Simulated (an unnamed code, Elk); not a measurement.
# ZnBr2 (model structure): what the settings do to the optical spectrum

Settings are changed, step by step, from a base run on ZnBr2 (model structure). The cell was made here by substitution or stacking, whether or not such a phase is known. The cell is first relaxed with the unnamed code.

Main program and level: Elk 11.2.3 (patched build); DFT, PBE, all-electron APW+lo, Dirac cores, scalar-relativistic bands, independent-particle optical response without local fields.

## 1. The structure

The cell holds 3 atoms: 2 Br and 1 Zn. Cell: a = 3.718 Å, b = 3.718 Å, c = 29.575 Å, α = 90.0°, β = 90.0°, γ = 60.0°. All Mn replaced by Zn in a single layer of MnBr2. Vacuum lies along c. The height across the vacuum is the one that the program set for its solve, not the one typed.

## 2. Relaxation

The structure was built or cut out here, so it is relaxed before any spectrum is computed.

This step: DFT, PBE, plane-wave PAW, default files, scalar-relativistic, relaxation (unnamed code).

input.yaml

```yaml
crystal:
  lattice:
    - [3.7180892369, 5.8e-09, 0.0]
    - [1.8590446134, 3.2199597356, 0.0]
    - [0.0, 0.0, 19.00877751]
  atoms:
    - { symbol: Br, position: [0.6666666667, 0.6666666667, 0.42405312] }
    - { symbol: Br, position: [0.3333333333, 0.3333333333, 0.57594688] }
    - { symbol: Zn, position: [0.0, 0.0, 0.5] }
  periodic: [true, true, false]
kpoints:
  mp_grid: { grid: [7, 7, 1] }
scf:
  occupations: { method: fermi_dirac, width: 0.05 }
hamiltonian:
  xc: pbe
output:
  forces: true
  stress: true
relax:
  f_tol: 0.02
  max_steps: 50
  cell: {}
```

Started as:

```sh
dft run input.yaml --threads 4 --pin off --max-ram 8192MiB --backend cpu --events-out ev --progress --plain --runs-dir out
```

Numbers of over 12 decimals in the logs are rounded to 6 here.

The log of the run:

```text
[...]
F+E_penalty+E_count = -8887.84861863 eV   max|allowed force component| = 1.031e-3 eV/Å   (the final SCF, on the basis selected at the relaxed cell)
  cell:  # Å, volume = 369.4587 Å³
    - [3.798026, 5.94065146347995e-9, 0]
    - [1.899013, 3.289187, 0]
    - [0, 0, 29.574629]
  atoms:
    - { symbol: Br, position: [0.666667, 0.666667, 0.271209] }
    - { symbol: Br, position: [0.333333, 0.333333, 0.371530] }
    - { symbol: Zn, position: [0, 0, 0.321370] }
[key lines of the parts left out:]
SCF converged after 7 iterations
Free energy (F): -8887.848619 eV
Fermi energy:    -5.295621 eV
P = ½ c Tr σ = 0.0004 N/m
```

Wall time 4.8 s (4 threads of Arm Neoverse V2, shared host); peak memory 0.58 GiB.

With the open boundary the program solves in a cell lengthened to 29.6 Å along the normal; volumes below are of that cell.

The steps of the relaxation:

```csv
step,energy less that of the first step (eV),largest force component (eV/Å),volume (Å³)
1,0.0000,0.5005,354.07
2,-0.0354,0.2263,358.96
3,-0.0498,0.0309,364.75
4,-0.0513,0.0100,368.60
5,-0.0513,0.0006,369.46
6*,-0.0522,0.0010,369.46
```

Relaxation steps marked * repeat the geometry before them on a plane-wave basis chosen anew for their cell, so energy and pressure can jump there.

The run keeps the 12 symmetry operations that it works with, so distortions that break them were not tested.

```csv
cell as run,before,after,change
a (Å),3.718,3.798,+2.1 %
b (Å),3.718,3.798,+2.1 %
```

The atoms that moved most (Å, along periodic axes as changes of fractional coordinates times the final cell, across vacuum about the mean position):

```csv
atom,dx,dy,dz,length
Br2,0.000,0.000,0.040,0.040
Br1,0.000,0.000,-0.040,0.040
```

The relaxed structure:

```cif
data_structure
_symmetry_space_group_name_H-M 'P 1'
_symmetry_Int_Tables_number 1
_cell_length_a 3.7980
_cell_length_b 3.7980
_cell_length_c 29.5746
_cell_angle_alpha 90.000
_cell_angle_beta 90.000
_cell_angle_gamma 60.000
_cell_volume 369.46
loop_
_atom_site_label
_atom_site_type_symbol
_atom_site_fract_x
_atom_site_fract_y
_atom_site_fract_z
_atom_site_occupancy
Br1 Br 0.66667 0.66667 0.27121 1
Br2 Br 0.33333 0.33333 0.37153 1
Zn3 Zn 0.00000 0.00000 0.32137 1
```

The relaxation ends with a largest force component of 0.0010 eV/Å.

## 3. Ground state

The self-consistent density comes first; it also tells whether there is a gap, which decides the occupations and the need for a Drude term.

This step: DFT, PBE, all-electron APW+lo, Dirac cores, scalar-relativistic bands, ground state (Elk 11.2.3 (patched build)).

The cell differs from the one that the last finished run ended in (c 29.575 → 19.009 Å).

elk.in

```
tasks
  0
  120

xctype
  20

nempty
  30

lorbcnd
  .true.

rgkmax
  7.0

swidth
  0.0018375

maxscl
  100

epsengy
  1e-05

sppath
  './'

avec
  7.177229296618 0.000000011248 0.000000000000
  3.588614638568 6.215662905281 0.000000000000
  0.000000000000 0.000000000000 35.921383457846

atoms
  2
  'Br.in'
  2
  0.666666666667 0.666666666667 0.421958424500   0.000 0.000 0.000
  0.333333333333 0.333333333333 0.578041575500   0.000 0.000 0.000
  'Zn.in'
  1
  1.000000000000 0.000000000000 0.500000000000   0.000 0.000 0.000

ngridk
  17 17 1
```

Started as:

```sh
OMP_NUM_THREADS=4 elk
```

The log of the run:

```text
┌─────────────────────────┐
│ Elk code version 11.2.3 │
└─────────────────────────┘

All units are atomic (Hartree, Bohr, etc.)

┌─────────────────────────────────────────────────┐
│ Ground-state run starting from atomic densities │
└─────────────────────────────────────────────────┘

Lattice vectors :
   7.177229297      0.1124800000E-07   0.000000000
   3.588614639       6.215662905       0.000000000
   0.000000000       0.000000000       35.92138346

Reciprocal lattice vectors :
  0.8754332700     -0.5054316323       0.000000000
[...]
muffin-tins (core leakage)
  species : 1 (Br)
[...]
atom 2                    :    33.48632993     (  0.2286432978E-04)
  species : 2 (Zn)
   atom 1                    :    28.71086886     (  0.8090457403E-04)
 total in muffin-tins        :    95.68352873
 total calculated charge     :    99.99912454
 total charge                :    100.0000000
 error                       :   0.8754620486E-03

┌──────────────────────────────┐
│ Self-consistent loop stopped │
└──────────────────────────────┘

Warning : the occupied levels lie far from the species files' linearisation energy :   0.4318374861

Wrote STATE.OUT
[key lines of the parts left out:]
total energy                :     -7009.4905138076
```

This step gave:

| Quantity | Value |
| --- | --- |
| total energy | -7009 Ha |
| Fermi energy | -3.321 eV |
| DOS at the Fermi level | 2.01e-9 states/eV/cell |
| gap on the k-mesh | 3.494 eV |
| direct gap on the mesh | 3.544 eV |

There is a gap, 3.49 eV on this mesh (points off the mesh can give less), so no carriers' term is needed.

## 4. Independent particles

With the density converged, the vertical transitions are summed over the zone.

This step: DFT, PBE, all-electron APW+lo, Dirac cores, scalar-relativistic bands, independent-particle optical response without local fields (Elk 11.2.3 (patched build)).

elk.in, as its differences from that of step 3:

```diff
@@ -1,4 +1,7 @@
 tasks
-  0
-  120
+  121
+
+optcomp
+  1 1
+  3 3
 
@@ -17,9 +20,7 @@
 swidth
-  0.0018375
+  0.0073499
 
-maxscl
-  100
-
-epsengy
-  1e-05
+wplot
+  400 100 0
+  0.0 0.55124
```

Started as:

```sh
OMP_NUM_THREADS=4 elk
```

The log of the run:

```text
┌─────────────────────────────────┐
│ Elk code version 11.2.3 started │
└─────────────────────────────────┘

Info(readinput): the functional depends on the density's gradient
 muffin-tin radial points multiplied by    2.00000
 (not where nrmtscf is given)

┌────────────────────┐
│ Current task : 121 │
└────────────────────┘

Info(findsymcrys): atomic basis shift (lattice) :
   0.000000000       0.000000000      0.5000000000
See GEOMETRY.OUT for new atomic positions

Info(dielectric):
 dielectric tensor written to EPSILON_ij.OUT
 optical conductivity written to SIGMA_ij.OUT
 for components
  i = 1, j = 1
  i = 3, j = 3

┌──────────────────┐
│ Elk code stopped │
└──────────────────┘
```

Numbers from this step:

| Quantity | Value |
| --- | --- |
| static polarisability along x | 1.945 Å |
| strongest absorbance peak | 6.595 eV |
| peak absorbance | 15.01 % |

The absorbance of the free sheet, E ∥ x has structure finer than the step of the table below, so its rows give means over 0.5 eV, whole bins alone (the curve runs from 0 to 15.0 eV). Peaks (eV: height): 5.21: 10.9, 6.60: 15.0, 9.15: 12.6.

Values under the direct gap are tails of Lorentzian lines. Table of absorbance of the free sheet, E ∥ x by photon energy; means over each step:

photon energy (eV), absorbance of the free sheet, E ∥ x (%) and a bar:
```
      0.5        0.0 
      1.0        0.0 
      1.5        0.0 
      2.0        0.1 
      2.5        0.1 
      3.0        0.3 #
      3.5        0.8 ##
      4.0        2.6 ######
      4.5        4.3 #########
      5.0        8.5 ##################
      5.5        9.2 ####################
      6.0        9.4 ####################
      6.5       13.9 ##############################
      7.0       11.5 #########################
      7.5        9.1 ####################
      8.0       11.6 #########################
      8.5       11.1 ########################
      9.0       12.0 ##########################
      9.5       11.4 #########################
     10.0       11.1 ########################
     10.5       10.0 ######################
     11.0        8.3 ##################
     11.5        7.7 #################
     12.0        7.4 ################
     12.5        6.6 ##############
     13.0        6.0 #############
     13.5        5.9 #############
     14.0        5.7 ############
     14.5        4.5 ##########
```

## 5. RPA with local fields

Local fields let the induced charge screen the field inside the cell, which as a rule lowers ε, most along directions where the density is uneven.

This step: DFT, PBE, all-electron APW+lo, Dirac cores, scalar-relativistic bands, RPA, optical limit (Elk 11.2.3 (patched build)).

elk.in, as its differences from that of step 4:

```diff
@@ -1,3 +1,9 @@
 tasks
-  121
+  320
+
+fxctype
+  1
+
+gmaxrf
+  2.2
```

Started as:

```sh
OMP_NUM_THREADS=4 elk
```

The log of the run:

```text

```

The run was cut off at its time limit.

## 6. Loss at finite momentum

The inverse dielectric function at finite momentum is what electrons and inelastic X-rays measure.

This step: DFT, PBE, all-electron APW+lo, Dirac cores, scalar-relativistic bands, RPA, finite momentum transfer (Elk 11.2.3 (patched build)).

elk.in, as its differences from that of step 5:

```diff
@@ -9,5 +9,4 @@
 
-optcomp
-  1 1
-  3 3
+vecql
+  0.235294117647 0.000000000000 0.000000000000
 
@@ -30,3 +29,3 @@
   400 100 0
-  0.0 0.55124
+  0.0 1.10248
```

Started as:

```sh
OMP_NUM_THREADS=4 elk
```

The log of the run:

```text

```

The run was cut off at its time limit.

## 7. What came out

| Property | Result |
| --- | --- |
| static polarisability along x | 1.94 Å |
| strongest absorbance peak | 6.59 eV |
| peak absorbance | 15.0 % |

In words: In the base run the highest peak of the absorbance is 15.0 % of normally incident light, at 6.59 eV (E ∥ x, up to 15 eV). Excitons and phonon-assisted transitions are missing, and so are local fields; PBE gaps are as a rule too small, which pulls the onset down and the polarisability up. The sum runs over mesh points, so small or evenly spaced maxima can still be ripples of the mesh. In the base run the cell is 19.0 Å high, and the in-plane polarisability is (ε − 1) times that height over 4π; a run in another cell uses its own height. The mesh misses the corner K of the hexagonal zone, so gaps read from it can be too wide where band edges lie there. Besides steps told in other documents, this task had 3 steps that ran out of time; those not told in a step above aren't shown.

[Machine, clock and banner lines and Python warnings are left out of the logs.]

[Logs are printed without paths, hosts, clocks, repeated set-up lines and the standing remarks that a program may print on its own settings, such as how far it seeks lower states.]

[Hosts, paths, dates, database ids (printed as entryN), source tags and the programs' standing remarks are cut or masked in the printed files.]
